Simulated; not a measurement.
## The substitutional impurity Rh_Be in Be3N2 (P6_3/mmc) at charge +1

How does the lattice of Be3N2 (P6_3/mmc) respond to Rh_Be at charge +1, and which states lie at the filling edge? The model is a cell of 120 host atoms with 1 Be taken out and 1 Rh put in.

Program: an electronic-structure code. Level of theory: plane-wave PAW DFT, PBEsol; relaxation and single points of a defect supercell at fixed charge in a uniform background. Results are calculated unless marked as measured.

## Step 1: Set-up

The cell holds 120 atoms: 71 Be, 48 N and 1 Rh. Its edges and angles: a = 9.829 Å, b = 9.829 Å, c = 9.710 Å, α = 90.0°, β = 90.0°, γ = 120.0°. It derives from Be3N2 (space group P6_3/mmc). Nearest the centre at fractional (0.500, 0.500, 0.750): Rh106 at 0.00 Å, N118 at 1.64 Å, N119 at 1.64 Å, N30 at 1.64 Å, Be94 at 2.34 Å, Be97 at 2.34 Å, Be9 at 2.34 Å, Be6 at 2.34 Å. The cell carries charge +1.

Known beforehand: the electronic dielectric constant, (4.54, 4.54, 5.47), and the static one, (11.71, 11.71, 32.82), computed on the host (DFPT, PBEsol).

The cell's shortest repeat is 9.7 Å.

Spin is on, and the cell's moment is fixed at 4 μB.

## Step 2: Relaxing the atoms, PBEsol

Random displacements of about 0.05 Å break the site symmetry at the start, so that the relaxation can reach a distorted minimum if there is one. Forces are taken at one point at (¼, ¼, ¼). The cell holds 1 electron fewer than the neutral one, with a uniform background that keeps it neutral on the whole. The moment is locked at 4 μB to get this spin state; other moments, where tried, are runs of their own.

The input, qp1_M4.relax/input.yaml:

```yaml
crystal:
  lattice:
    - [8.51188336, 4.91433815, 0.0]
    - [-8.51188336, 4.91433815, 0.0]
    - [0.0, 0.0, 9.71005664]
  atoms:
    - { symbol: Be, position: [0.0, 0.33333333, 0.07824696] }
    - { symbol: Be, position: [0.16666667, 0.16666667, 0.07824696] }
    - { symbol: Be, position: [0.33333333, 0.0, 0.07824696] }
    - { symbol: Be, position: [0.0, 0.16666667, 0.57824696] }
    - { symbol: Be, position: [0.16666667, 0.0, 0.57824696] }
    - { symbol: Be, position: [0.33333333, 0.33333333, 0.57824696] }
    - { symbol: Be, position: [0.0, 0.16666667, 0.92175304] }
    - { symbol: Be, position: [0.16666667, 0.0, 0.92175304] }
    - { symbol: Be, position: [0.33333333, 0.33333333, 0.92175304] }
    - { symbol: Be, position: [0.0, 0.33333333, 0.42175304] }
    - { symbol: Be, position: [0.16666667, 0.16666667, 0.42175304] }
    - { symbol: Be, position: [0.33333333, 0.0, 0.42175304] }
    - { symbol: Be, position: [0.0, 0.0, 0.25] }
    - { symbol: Be, position: [0.16666667, 0.33333333, 0.25] }
    - { symbol: Be, position: [0.33333333, 0.16666667, 0.25] }
    - { symbol: Be, position: [0.0, 0.0, 0.75] }
    - { symbol: Be, position: [0.16666667, 0.33333333, 0.75] }
    - { symbol: Be, position: [0.33333333, 0.16666667, 0.75] }
    - { symbol: "N", position: [0.0, 0.0, 0.0] }
    - { symbol: "N", position: [0.16666667, 0.33333333, 0.0] }
    - { symbol: "N", position: [0.33333333, 0.16666667, 0.0] }
    - { symbol: "N", position: [0.0, 0.0, 0.5] }
    - { symbol: "N", position: [0.16666667, 0.33333333, 0.5] }
    - { symbol: "N", position: [0.33333333, 0.16666667, 0.5] }
    - { symbol: "N", position: [0.0, 0.33333333, 0.25] }
    - { symbol: "N", position: [0.16666667, 0.16666667, 0.25] }
    - { symbol: "N", position: [0.33333333, 0.0, 0.25] }
    - { symbol: "N", position: [0.0, 0.16666667, 0.75] }
    - { symbol: "N", position: [0.16666667, 0.0, 0.75] }
    - { symbol: "N", position: [0.33333333, 0.33333333, 0.75] }
    - { symbol: Be, position: [0.0, 0.83333333, 0.07824696] }
    - { symbol: Be, position: [0.16666667, 0.66666667, 0.07824696] }
    - { symbol: Be, position: [0.33333333, 0.5, 0.07824696] }
    - { symbol: Be, position: [0.0, 0.66666667, 0.57824696] }
    - { symbol: Be, position: [0.16666667, 0.5, 0.57824696] }
    - { symbol: Be, position: [0.33333333, 0.83333333, 0.57824696] }
    - { symbol: Be, position: [0.0, 0.66666667, 0.92175304] }
    - { symbol: Be, position: [0.16666667, 0.5, 0.92175304] }
    - { symbol: Be, position: [0.33333333, 0.83333333, 0.92175304] }
    - { symbol: Be, position: [0.0, 0.83333333, 0.42175304] }
    - { symbol: Be, position: [0.16666667, 0.66666667, 0.42175304] }
    - { symbol: Be, position: [0.33333333, 0.5, 0.42175304] }
    - { symbol: Be, position: [0.0, 0.5, 0.25] }
    - { symbol: Be, position: [0.16666667, 0.83333333, 0.25] }
    - { symbol: Be, position: [0.33333333, 0.66666667, 0.25] }
    - { symbol: Be, position: [0.0, 0.5, 0.75] }
    - { symbol: Be, position: [0.16666667, 0.83333333, 0.75] }
    - { symbol: Be, position: [0.33333333, 0.66666667, 0.75] }
    - { symbol: "N", position: [0.0, 0.5, 0.0] }
    - { symbol: "N", position: [0.16666667, 0.83333333, 0.0] }
    - { symbol: "N", position: [0.33333333, 0.66666667, 0.0] }
    - { symbol: "N", position: [0.0, 0.5, 0.5] }
    - { symbol: "N", position: [0.16666667, 0.83333333, 0.5] }
    - { symbol: "N", position: [0.33333333, 0.66666667, 0.5] }
    - { symbol: "N", position: [0.0, 0.83333333, 0.25] }
    - { symbol: "N", position: [0.16666667, 0.66666667, 0.25] }
    - { symbol: "N", position: [0.33333333, 0.5, 0.25] }
    - { symbol: "N", position: [0.0, 0.66666667, 0.75] }
    - { symbol: "N", position: [0.16666667, 0.5, 0.75] }
    - { symbol: "N", position: [0.33333333, 0.83333333, 0.75] }
    - { symbol: Be, position: [0.5, 0.33333333, 0.07824696] }
    - { symbol: Be, position: [0.66666667, 0.16666667, 0.07824696] }
    - { symbol: Be, position: [0.83333333, 0.0, 0.07824696] }
    - { symbol: Be, position: [0.5, 0.16666667, 0.57824696] }
    - { symbol: Be, position: [0.66666667, 0.0, 0.57824696] }
    - { symbol: Be, position: [0.83333333, 0.33333333, 0.57824696] }
    - { symbol: Be, position: [0.5, 0.16666667, 0.92175304] }
    - { symbol: Be, position: [0.66666667, 0.0, 0.92175304] }
    - { symbol: Be, position: [0.83333333, 0.33333333, 0.92175304] }
    - { symbol: Be, position: [0.5, 0.33333333, 0.42175304] }
    - { symbol: Be, position: [0.66666667, 0.16666667, 0.42175304] }
    - { symbol: Be, position: [0.83333333, 0.0, 0.42175304] }
    - { symbol: Be, position: [0.5, 0.0, 0.25] }
    - { symbol: Be, position: [0.66666667, 0.33333333, 0.25] }
    - { symbol: Be, position: [0.83333333, 0.16666667, 0.25] }
    - { symbol: Be, position: [0.5, 0.0, 0.75] }
    - { symbol: Be, position: [0.66666667, 0.33333333, 0.75] }
    - { symbol: Be, position: [0.83333333, 0.16666667, 0.75] }
    - { symbol: "N", position: [0.5, 0.0, 0.0] }
    - { symbol: "N", position: [0.66666667, 0.33333333, 0.0] }
    - { symbol: "N", position: [0.83333333, 0.16666667, 0.0] }
    - { symbol: "N", position: [0.5, 0.0, 0.5] }
    - { symbol: "N", position: [0.66666667, 0.33333333, 0.5] }
    - { symbol: "N", position: [0.83333333, 0.16666667, 0.5] }
    - { symbol: "N", position: [0.5, 0.33333333, 0.25] }
    - { symbol: "N", position: [0.66666667, 0.16666667, 0.25] }
    - { symbol: "N", position: [0.83333333, 0.0, 0.25] }
    - { symbol: "N", position: [0.5, 0.16666667, 0.75] }
    - { symbol: "N", position: [0.66666667, 0.0, 0.75] }
    - { symbol: "N", position: [0.83333333, 0.33333333, 0.75] }
    - { symbol: Be, position: [0.5, 0.83333333, 0.07824696] }
    - { symbol: Be, position: [0.66666667, 0.66666667, 0.07824696] }
    - { symbol: Be, position: [0.83333333, 0.5, 0.07824696] }
    - { symbol: Be, position: [0.5, 0.66666667, 0.57824696] }
    - { symbol: Be, position: [0.66666667, 0.5, 0.57824696] }
    - { symbol: Be, position: [0.83333333, 0.83333333, 0.57824696] }
    - { symbol: Be, position: [0.5, 0.66666667, 0.92175304] }
    - { symbol: Be, position: [0.66666667, 0.5, 0.92175304] }
    - { symbol: Be, position: [0.83333333, 0.83333333, 0.92175304] }
    - { symbol: Be, position: [0.5, 0.83333333, 0.42175304] }
    - { symbol: Be, position: [0.66666667, 0.66666667, 0.42175304] }
    - { symbol: Be, position: [0.83333333, 0.5, 0.42175304] }
    - { symbol: Be, position: [0.5, 0.5, 0.25] }
    - { symbol: Be, position: [0.66666667, 0.83333333, 0.25] }
    - { symbol: Be, position: [0.83333333, 0.66666667, 0.25] }
    - { symbol: Rh, position: [0.5, 0.5, 0.75], spin: 4.0 }
    - { symbol: Be, position: [0.66666667, 0.83333333, 0.75] }
    - { symbol: Be, position: [0.83333333, 0.66666667, 0.75] }
    - { symbol: "N", position: [0.5, 0.5, 0.0] }
    - { symbol: "N", position: [0.66666667, 0.83333333, 0.0] }
    - { symbol: "N", position: [0.83333333, 0.66666667, 0.0] }
    - { symbol: "N", position: [0.5, 0.5, 0.5] }
    - { symbol: "N", position: [0.66666667, 0.83333333, 0.5] }
    - { symbol: "N", position: [0.83333333, 0.66666667, 0.5] }
    - { symbol: "N", position: [0.5, 0.83333333, 0.25] }
    - { symbol: "N", position: [0.66666667, 0.66666667, 0.25] }
    - { symbol: "N", position: [0.83333333, 0.5, 0.25] }
    - { symbol: "N", position: [0.5, 0.66666667, 0.75] }
    - { symbol: "N", position: [0.66666667, 0.5, 0.75] }
    - { symbol: "N", position: [0.83333333, 0.83333333, 0.75] }
  host:
    repeats: [2, 2, 1]
    atoms:
      - { symbol: Be, position: [0.0, 0.66666667, 0.07824696] }
      - { symbol: Be, position: [0.33333333, 0.33333333, 0.07824696] }
      # ... 28 more atoms of the perfect host
total_charge: 1
basis:
  ecutwfc: 420
  xc_grid: 2
hamiltonian:
  xc: pbesol
kpoints:
  mp_grid: { grid: [1, 1, 1], shift: [0.25, 0.25, 0.25] }
magnetization:
  spin_polarized: true
  initial_magnetization: 4
  spin_locking: { lock_magnetization: hard }
scf:
  occupations: { method: fixed }
  max_iter: 80
output:
  forces: true
  charged_corrections:
    epsilon: [4.54, 4.54, 5.47]
    static_epsilon: [11.71, 11.71, 32.82]
    defect_position: [0.5, 0.5, 0.75]
relax:
  f_tol: 0.02
  max_steps: 80
  random_displacement: { amplitude: 0.05, seed: 6998 }
checkpoint:
  write: "../qp1_M4.relax.run"
  compress: false
  write_wavefunctions: true
  write_every: 100000
```

On the command line:

```console
dft run input.yaml --threads 8 --pin off --max-ram 22609MiB --backend cpu --events-out ev --progress --plain --runs-dir out
```

Numbers of over 12 decimals in the logs are rounded to 6 here.

The program printed:

```text
[... repeated set-up lines and file paths are left out, and long positions are rounded to six places ...]
Engine: dft, aarch64-unknown-linux-gnu
Pseudopotentials: kind: paw
Pseudopotential: Be, paw, valence charge 2, recommended cutoff 420 eV (normal), Be.paw
Pseudopotential: N, paw, valence charge 5, recommended cutoff 420 eV (normal), N.paw
Pseudopotential: Rh, paw, valence charge 17, recommended cutoff 420 eV (normal), Rh.paw
Functional definition: PBEsol
  exchange = pbesol_x
  correlation = pbesol_c
Crystal: 120 atoms, lattice volume = 812.349 Å³
Basis set: ecut = 420 eV, 15933 PW (Γ), exchange–correlation on 144×144×144 points (8 copies of the dense FFT grid, shifted against one another)
Bands: 321, of which v1, the nominal top of the filled ones, is band 199 counted from 1 (198 counted from 0)
Symmetry: 1 space group operations
k-points: 1
Non-local potential: Be, projectors of the file, l = 0: 2, l = 1: 2, l = 2: 1
Non-local potential: N, projectors of the file, l = 0: 2, l = 1: 2, l = 2: 1
Non-local potential: Rh, projectors of the file, l = 0: 3, l = 1: 2, l = 2: 2, l = 3: 1
PAW form: soft (Blöchl's): semilocal exchange-correlation on the pseudo side does not see the compensation charge
PAW frozen core: Be, regenerated for the run's functional, and the local potential with it (the file was generated under x = pbe(κ = 0.804, μ = 0.219515), c = pbe(β = 0.066725))
PAW frozen core: N, regenerated for the run's functional, and the local potential with it (the file was generated under x = pbe(κ = 0.804, μ = 0.219515), c = pbe(β = 0.066725))
PAW frozen core: Rh, regenerated for the run's functional, and the local potential with it (the file was generated under x = pbe(κ = 0.804, μ = 0.219515), c = pbe(β = 0.066725))
PAW one-centre angular grid: Be, 110 points (default); XC on 64 Gauss nodes
PAW one-centre angular grid: N, 110 points (default); XC on 64 Gauss nodes
PAW one-centre angular grid: Rh, 590 points (default); XC on 64 Gauss nodes
Initial density: superposition of atomic densities (chi_scale 0.1, normalization cell, long waves kept (reshape's long-wave potential 0.25 eV rms))
Starting moments: Σ|m| = 4 μB on 1 of 120 sites
Initial wavefunctions: pseudopotential atomic-orbital guess
Functional: x = pbesol(κ = 0.804, μ = 0.123457), c = pbesol(β = 0.046)
SCF iter   1: F=—  HF=-31088.590829 eV  |F-HF|=—  |Δ(HF+E_count)|=         —  Δρ=6.49e-2 (↑6.49e-2 ↓6.32e-2)  dr2=1.39e2  dr2_m=2.47e0  M=4.000 μB ∫|m|=4.005 μB  β_m=0.30  ethr=3.10e-3  ⟨swp⟩=5.0  Hψ=2366  notcnv=0  defer=234
preconditioner: auto → Resta (q_TF=auto, 2.422 Å⁻¹)  ε∞=3.5  [insulator: Δε(μ)=0.367 eV  Ē_g=16.298 eV  n_scr=198 (ndim 8)  ℏωp=25.7 eV  f_vac=0.000  ε∞_Penn≈3.5]
spin=Collinear: Resta preconditioning applied to the charge; magnetization (m = ρ↑ − ρ↓) channel mixes plain (no charge-response kernel on spin).
SCF iter   2: F=—  HF=-31056.457356 eV  |F-HF|=—  |Δ(HF+E_count)|=    3.21e1  Δρ=3.54e-2 (↑3.46e-2 ↓3.54e-2)  dr2=3.72e1  dr2_m=1.69e0  M=4.000 μB ∫|m|=4.003 μB  β_m=0.45  ethr=3.10e-3  ⟨swp⟩=2.0  Hψ=1061  notcnv=0  defer=235
SCF iter   3: F=—  HF=-31046.890164 eV  |F-HF|=—  |Δ(HF+E_count)|=    9.57e0  Δρ=1.43e-2 (↑1.43e-2 ↓1.36e-2)  dr2=3.10e0  dr2_m=3.43e-1  M=4.000 μB ∫|m|=4.018 μB  β_m=0.66  ethr=3.10e-3  ⟨swp⟩=2.0  Hψ=924  notcnv=0  defer=237
SCF iter   4: F=—  HF=-31046.720546 eV  |F-HF|=—  |Δ(HF+E_count)|=   1.70e-1  Δρ=7.55e-3 (↑3.67e-3 ↓7.55e-3)  dr2=1.46e0  dr2_m=4.56e-2  M=4.000 μB ∫|m|=4.016 μB  β_m=0.55  ethr=7.78e-4  ⟨swp⟩=2.5  Hψ=933  notcnv=0  defer=240
SCF iter   5: F=—  HF=-31046.504769 eV  |F-HF|=—  |Δ(HF+E_count)|=   2.16e-1  Δρ=1.18e-3 (↑9.73e-4 ↓1.18e-3)  dr2=3.09e-2  dr2_m=5.21e-4  M=4.000 μB ∫|m|=4.025 μB  β_m=0.71  ethr=3.68e-4  ⟨swp⟩=2.5  Hψ=942  notcnv=0  defer=240
SCF iter   6: F=—  HF=-31046.508551 eV  |F-HF|=—  |Δ(HF+E_count)|=   3.78e-3  Δρ=4.23e-4 (↑4.23e-4 ↓3.85e-4)  dr2=4.53e-3  dr2_m=9.28e-5  M=4.000 μB ∫|m|=4.025 μB  β_m=0.77  ethr=7.77e-6  ⟨swp⟩=2.5  Hψ=934  notcnv=0  defer=240
SCF iter   7: F=—  HF=-31046.509070 eV  |F-HF|=—  |Δ(HF+E_count)|=   5.19e-4  Δρ=1.88e-4 (↑1.71e-4 ↓1.88e-4)  dr2=8.25e-4  dr2_m=9.33e-6  M=4.000 μB ∫|m|=4.026 μB  β_m=0.70  ethr=1.14e-6  ⟨swp⟩=2.0  Hψ=923  notcnv=0  defer=240
SCF iter   8: F=—  HF=-31046.508982 eV  |F-HF|=—  |Δ(HF+E_count)|=   8.83e-5  Δρ=4.29e-5 (↑3.13e-5 ↓4.29e-5)  dr2=3.37e-5  dr2_m=1.49e-6  M=4.000 μB ∫|m|=4.026 μB  β_m=0.77  ethr=2.07e-7  ⟨swp⟩=2.0  Hψ=802  notcnv=0  defer=240
SCF iter   9: F=—  HF=-31046.508986 eV  |F-HF|=—  |Δ(HF+E_count)|=   4.05e-6  Δρ=2.93e-5 (↑1.56e-5 ↓2.93e-5)  dr2=1.32e-5  dr2_m=9.10e-7  M=4.000 μB ∫|m|=4.026 μB  β_m=0.68  ethr=2.51e-9  ⟨swp⟩=4.0  Hψ=1453  notcnv=0
SCF iter  10: F=-31046.508984 eV  HF=-31046.508984 eV  |F-HF|=1.89e-7  |Δ(HF+E_count)|=   1.99e-6  Δρ=4.89e-6 (↑4.01e-6 ↓4.89e-6)  dr2=4.26e-7  dr2_m=2.28e-8  M=4.000 μB ∫|m|=4.026 μB  ethr=2.51e-9  ⟨swp⟩=3.5  Hψ=1448  notcnv=0
SCF 1 converged in 10 iterations: F = -31046.508984 eV  dr2 = 4.26e-7
  greatest PAW one-centre occupation: 1.001 electrons in one spin orbital (limit 2), on the Rh atom at site 105 (counted from 0), in its partial waves of l = 1
relax step   1: F+E_penalty+E_count = -31046.50898375 eV  Δ(F+E_penalty+E_count) = +0.000e0 eV  max|allowed force component| = 1.832e1 eV/Å  Δτ_max = 0.0000 Å  (10 SCF iters, dr2 threshold 1.00e-5 eV, accepted)
[...]
relax step   2: F+E_penalty+E_count = -31053.91725290 eV  Δ(F+E_penalty+E_count) = -7.408e0 eV  max|allowed force component| = 5.924e0 eV/Å  Δτ_max = 0.1901 Å  (6 SCF iters, dr2 threshold 1.00e-4 eV, accepted)
relax step   3: F+E_penalty+E_count = -31055.70325510 eV  Δ(F+E_penalty+E_count) = -1.786e0 eV  max|allowed force component| = 5.882e-1 eV/Å  Δτ_max = 0.2000 Å  (7 SCF iters, dr2 threshold 1.00e-4 eV, accepted)
relax step   4: F+E_penalty+E_count = -31055.70764221 eV  Δ(F+E_penalty+E_count) = -4.387e-3 eV  max|allowed force component| = 8.862e-1 eV/Å  Δτ_max = 0.1095 Å  (13 SCF iters, dr2 threshold 2.16e-5 eV, accepted)
relax step   5: F+E_penalty+E_count = -31055.76545489 eV  Δ(F+E_penalty+E_count) = -5.781e-2 eV  max|allowed force component| = 9.311e-2 eV/Å  Δτ_max = 0.0695 Å  (7 SCF iters, dr2 threshold 4.91e-5 eV, accepted)
relax step   6: F+E_penalty+E_count = -31055.76848543 eV  Δ(F+E_penalty+E_count) = -3.031e-3 eV  max|allowed force component| = 5.824e-2 eV/Å  Δτ_max = 0.0104 Å  (6 SCF iters, dr2 threshold 5.42e-7 eV, accepted)
[...]
relax step   7: F+E_penalty+E_count = -31055.76973156 eV  Δ(F+E_penalty+E_count) = -1.246e-3 eV  max|allowed force component| = 1.461e-2 eV/Å  Δτ_max = 0.0067 Å  (6 SCF iters, accepted)
NSCF: frozen V_eff on 1 k-points
the band table was solved once a step of the walk had ended and its energy, with any forces and stress, was formed, with the checks that follow a solve (3355 applications of the Hamiltonian). They found nothing against the state; [...]
SCF converged after 6 iterations
Stability checked in part: among states of this total moment the steps that led to this state did not find it unstable. No probe was made; neither looks for a lower state of another moment (fixed_total_moment; see scf.lower_state_search)
Magnetization: 4.0000 μB (201.0000 up, 197.0000 down)
Absolute magnetization: 4.0477 μB (∫|ρ↑−ρ↓|, with the PAW one-centre terms)
Spin contamination: 0.0054 ħ² per cell (⟨S²⟩ above its minimum at these occupations)
Per-site moments (μB) at R_I (Å): [(7.657435066803194e-5, 0.684573), (-3.0407495484603824e-6, 0.681853), (3.231943522300407e-5, 0.684040), [... 117 left out ...]
Free energy (F): -31055.769732 eV
Harris-Foulkes:  -31055.769732 eV  (|F-HF|=4.08e-8)
Internal energy: -31055.769732 eV  (E = F + TS)
E sigma→0 (E₀):  -31055.769732 eV
Fermi energy:    9.097636 (↑ 9.616101, ↓ 8.286252) eV
--- Per-component energies (eV) ---
  E_band       = 462.090144
  E_kinetic    = 8524.643302
  E_local      = -12892.461316  (includes V_loc(G=0)·N_el)
  E_nonlocal   = 2878.301233
  E_hartree    = 4374.773966
  E_xc         = -4531.199528
  E_vxc        = -5483.717000  (∫ρ·V_xc dr)
  E_paw        = -13489.480896  (= ΣΔE_a)
  E_vpaw       = -1314.231321  (= ΣTr[D̂ρ^β])
  E_aug_tail   = 0.005456  (compensation charges beyond the density's cutoff)
  E_ewald      = -15922.653617
  E_core_change = 2.301668  (= ΣΔE_core)
  E_smearing   = -0.000000  (= −TS)
  E_closure    = 0.000000  (closes the sum)
  E_deformation_potential = 19.015925  (in the stress; not in F)
  Σ components = -31055.769732   (vs F -31055.769732, Δ=0.00e0)
--- Forces (eV/Å), atoms counted from 1 ---
  atom   1  Be     0.00059340    -0.00338806    -0.00063822
  atom   2  Be     0.00077348    -0.00101605    -0.00147250
  [... 3 atoms left out ...]
  atom   6  Be     0.00332866    -0.00290724    -0.00066607
  [... 2 atoms left out ...]
  atom   9  Be     0.00030454    -0.00230072     0.00303623
  [... 20 atoms left out ...]
  atom  30  N     -0.00593941     0.01208254    -0.00369675
  [... 63 atoms left out ...]
  atom  94  Be     0.01277822    -0.00666754     0.00328594
  atom  95  Be     0.00794254     0.00025670    -0.00442437
  [... 1 atom left out ...]
  atom  97  Be     0.00699791    -0.00455961    -0.00056874
  atom  98  Be     0.00666136     0.00223122    -0.00004298
  [... 7 atoms left out ...]
  atom 106  Rh    -0.00059554    -0.00852156     0.00027199
  [... 11 atoms left out ...]
  atom 118  N      0.00082173     0.00521873     0.00019995
  atom 119  N     -0.00738980     0.00705707     0.00436811
  [... 1 atom left out ...]
  max |Σ_I F_I| component: 9.72e-5 eV/Å
--- Charged-cell corrections in eV (Makov–Payne, q = +1.000 e, ε = [11.710, 11.710, 32.820]) ---
  F (periodic)     = -31055.769732  (uncorrected; the corrections below are reported, never added to it)
  E_corr1          = +0.124288  (monopole, q²α_M/2ε̄L, of the cell on which ε is isotropic)
  F Makov-Payne    = -31055.645444  (F + E_corr1; no measured alignment; for a localised charge, not one spread in a band: unchecked)
  no potential alignment in this run, which stands beside a crystal: run the host's input off dft write-host-input, and read the two finished runs by dft place-levels (neither reads a slab, a wire or a sheet, whose cell leaves a vacuum)
--- Band table (eV) ---
  k-point 0 ↑: bands = ["-70.6884", "-39.1251", "-38.5542", "-38.4302", [... 313 left out ...] "19.8473", "19.9067", "19.9262", "19.9778"]
  k-point 0 ↓: bands = ["-69.1926", "-37.3701", "-37.1401", "-37.0154", [... 313 left out ...] "19.9079", "19.9320", "19.9457", "20.0310"]
--- Relaxed structure (7 steps of the walk, 7 accepted, 0 SCFs on fresh bases) ---
  F+E_penalty+E_count = -31055.76973156 eV   max|allowed force component| = 1.461e-2 eV/Å
  atoms:
    - { symbol: Be, position: [-0.000576, 0.331933, 0.079153] }
    - { symbol: Be, position: [0.163187, 0.163201, 0.079779] }
    [... 3 atoms left out ...]
    - { symbol: Be, position: [0.320747, 0.320616, 0.577594] }
    [... 2 atoms left out ...]
    - { symbol: Be, position: [0.320393, 0.320568, 0.922252] }
    [... 20 atoms left out ...]
    - { symbol: N, position: [0.303829, 0.302950, 0.749979] }
    [... 63 atoms left out ...]
    - { symbol: Be, position: [0.498713, 0.675747, 0.570450] }
    - { symbol: Be, position: [0.677872, 0.499180, 0.576859] }
    [... 1 atom left out ...]
    - { symbol: Be, position: [0.499688, 0.676046, 0.929569] }
    - { symbol: Be, position: [0.677718, 0.499155, 0.923063] }
    [... 7 atoms left out ...]
    - { symbol: Rh, position: [0.501124, 0.509442, 0.750010] }
    [... 11 atoms left out ...]
    - { symbol: N, position: [0.498678, 0.700941, 0.750062] }
    - { symbol: N, position: [0.695460, 0.497781, 0.749930] }
    [... 1 atom left out ...]
```

Run time: 2.7 min. Hardware: 8 threads of Arm Neoverse V2, shared host; peak memory 3.1 GiB.

(Continued in part 2 of 2.)

[Logs are printed without paths, hosts, clocks, repeated set-up lines and the standing remarks that a program may print on its own settings, such as how far it seeks lower states.]

[Hosts, paths, dates, database ids (printed as entryN), source tags and the programs' standing remarks are cut or masked in the printed files.]

[A defect's name tells the site on which it was built; relaxed atoms can leave that site.]

[For some hosts the program warned that the k-mesh of the response run may be too coarse for force constants and the static dielectric constant; such warnings are not shown here.]
